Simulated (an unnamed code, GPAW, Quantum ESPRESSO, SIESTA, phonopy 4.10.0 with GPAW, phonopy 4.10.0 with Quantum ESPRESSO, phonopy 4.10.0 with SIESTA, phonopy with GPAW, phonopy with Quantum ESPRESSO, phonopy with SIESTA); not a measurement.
# ZnS (F-43m): zone-centre modes from displaced atoms

Wanted: relaxed cell and Γ modes of ZnS (F-43m), from more than one program.

Method: DFT PBE, scalar-relativistic, plane waves, PAW (first level), in the unnamed code.

**What experiment says.**

For ZnS, sphalerite (zinc blende) (untreated commercial multispectral-grade CVD/HIP polycrystalline window), “On the Surface Hardening of Zinc Sulfide Windows by Gallium Sulfide” (2024, pmc:11595366) gives, by powder X-ray diffraction: lattice constant a (cubic a, untreated; bracketed figure appears to be the next digit …) 5.411 Å [commercial polycrystalline ceramic window; bracketed digit ambiguous (next digit or …].

For ZnS, zincblende (literature value, sample not described, 19 K), “Electronic, vibrational, and thermodynamic properties of ZnS (zincblende and rocksalt structure)” (2009, arxiv:0911.5022) quotes earlier work: band gap (direct gap E0 at Gamma) 3.85 eV [literature value at 19 K; includes electron-phonon renormalization, which the paper puts …].

The database entry behind the starting cell differs from later determinations by our own check (about 0.1 % short), so it need not match the best structure at ambient conditions.

**1. Set-up**

Symmetry: F-43m, No. 216, cubic system. The conventional cell has a = 5.404 Å, b = 5.404 Å, c = 5.404 Å, α = 90.00°, β = 90.00°, γ = 90.00°. Nearest to Zn lie 4 S at 2.34 Å. Nearest to S lie 4 Zn at 2.34 Å. Farther neighbours and most contacts between anions are not listed.

**2. A probe with smearing**

A cheap run with smearing and empty bands tells whether the crystal has a gap, which sets the smearing width and the k meshes later on.

File input.yaml:

```yaml
crystal:
  lattice:
    - [-2.702, 0.0, 2.702]
    - [0.0, 2.702, 2.702]
    - [-2.702, 2.702, 0.0]
  atoms:
    - { symbol: Zn, position: [0.25, 0.25, 0.25] }
    - { symbol: S, position: [0.0, 0.0, 0.0] }
kpoints:
  mp_grid: { grid: [6, 6, 6] }
hamiltonian:
  xc: pbe
scf:
  occupations: { method: gaussian, width: 0.1 }
output:
  forces: true
  stress: true
  eigenvalues: true
```

On the command line:

```bash
> dft run input.yaml --threads 2 --pin off --max-ram 5120MiB --backend cpu --events-out ev --progress --plain --runs-dir out
```

The runs that follow: relaxing the cell and atoms; tight relaxation; linear response in the unnamed code; forces on displaced atoms, Quantum ESPRESSO PBE; from forces to phonons, Quantum ESPRESSO PBE; side by side: unnamed-code PBE and Quantum ESPRESSO PBE SSSP efficiency 60; forces on displaced atoms, GPAW PBE; from forces to phonons, GPAW PBE; the two compared: unnamed-code PBE and GPAW PBE 600; forces on displaced atoms, SIESTA PBE TZP; from forces to phonons, SIESTA PBE TZP; side by side: unnamed-code PBE and SIESTA PBE TZP; all levels side by side. Settings of the main run: cutoff 420 eV, 8×8×8 k-mesh, fixed occupations.

What does the calculation give for the highest and lowest optical mode, unnamed-code PBE; and highest optical zone-centre mode (first level)?

With unnamed-code PBE the optical modes of ZnS at the zone centre lie at 260 cm⁻¹, so it is stable at Γ. Without the LO-TO term the highest polar mode is the transverse one. In the first level's cell, Quantum ESPRESSO PBE SSSP efficiency 60 misses unnamed-code PBE by 0.25 %, and SIESTA PBE TZP, the farthest, misses it by 6.3 % of its highest frequency (root mean square). Of the further levels Quantum ESPRESSO PBE SSSP efficiency 60 and GPAW PBE 600 stand closest, 1.1 % apart by the same measure.

```
volume per atom                                                          : 20.2 Å³
gap on the k-mesh                                                        : 2.01 eV
highest and lowest optical mode, unnamed-code PBE                              : 260 and 260 cm⁻¹
highest and lowest optical mode, Quantum ESPRESSO PBE SSSP efficiency 60 : 261 and 261 cm⁻¹
highest and lowest optical mode, GPAW PBE 600                            : 264 and 264 cm⁻¹
highest and lowest optical mode, SIESTA PBE TZP                          : 276 and 276 cm⁻¹
highest optical zone-centre mode (no LO-TO term) (first level)           : 260.0 cm⁻¹
```

The unnamed code's log warns that its response is not converged in the k mesh. Where modes are paired by rank, a crossing of modes can hide larger changes than these shares show. No row of the table has an imaginary mode at the zone centre; other wavevectors were not solved. No LO-TO term was added to the displaced-cell results, so polar modes near Γ lack their splitting. These are harmonic frequencies at zero temperature: anharmonic shifts and linewidths and thermal expansion are left out. The unnamed code's log warns that force constants on this k mesh are to be taken as unconverged.

Comparison with the measured values:

| quantity | measured | PBE |
| --- | --- | --- |
| lattice constant a (Å) | 5.411 | 5.444 (+0.6 %) |
| band gap (direct gap) (eV) | 3.85 | 2.01 (-1.84 eV) |

Measured values from pmc:11595366 (2024) and arxiv:0911.5022 (2009).

**Verdict.** The lattice constant a is off by +0.6 %: good agreement. The band gap is off by -1.84 eV: a clear miss. Local and semilocal functionals usually give gaps below the measured ones. Zero-point and thermal motion shift the measured gap. The grades are ours: good and fair within 0.7 and 1.5 % for the lattice constant a. Zero-point motion and thermal expansion are not in the computed lattice constants. As a rule both would widen the computed cell, so the excess over experiment is if anything larger than shown. Limits of convergence are named above.

Wall times in the study that this comes from, which may hold more runs than are used here (PBE, ZnS, 2 atoms), on shared hosts:

| program | run | k-mesh | cutoff | basis | supercell | hardware | runs | wall time |
| --- | --- | --- | --- | --- | --- | --- | --- | --- |
| unnamed code | SCF | 6×6×6 | 420 eV | – | – | 2 threads of AMD EPYC 9R14 (Zen 4) | 1 | 1.5 s |
| unnamed code | cell relaxation | 8×8×8 | 420 eV | – | – | 2 threads of AMD EPYC 9R14 (Zen 4) | 2 | 2.1 to 2.3 s each |
| unnamed code | DFPT phonons | 8×8×8 | 420 eV | – | – | 2 threads of AMD EPYC 9R14 (Zen 4) | 1 | 14 s |

[Host names and launcher messages were left out of these logs when they were recorded.]

[Logs are printed without paths, hosts, clocks, repeated set-up lines and the standing remarks that a program may print on its own settings, such as how far it seeks lower states.]

[Hosts, paths, dates, database ids (printed as entryN), source tags and the programs' standing remarks are cut or masked in the printed files.]

[This study's Quantum ESPRESSO runs used version 7.5.]
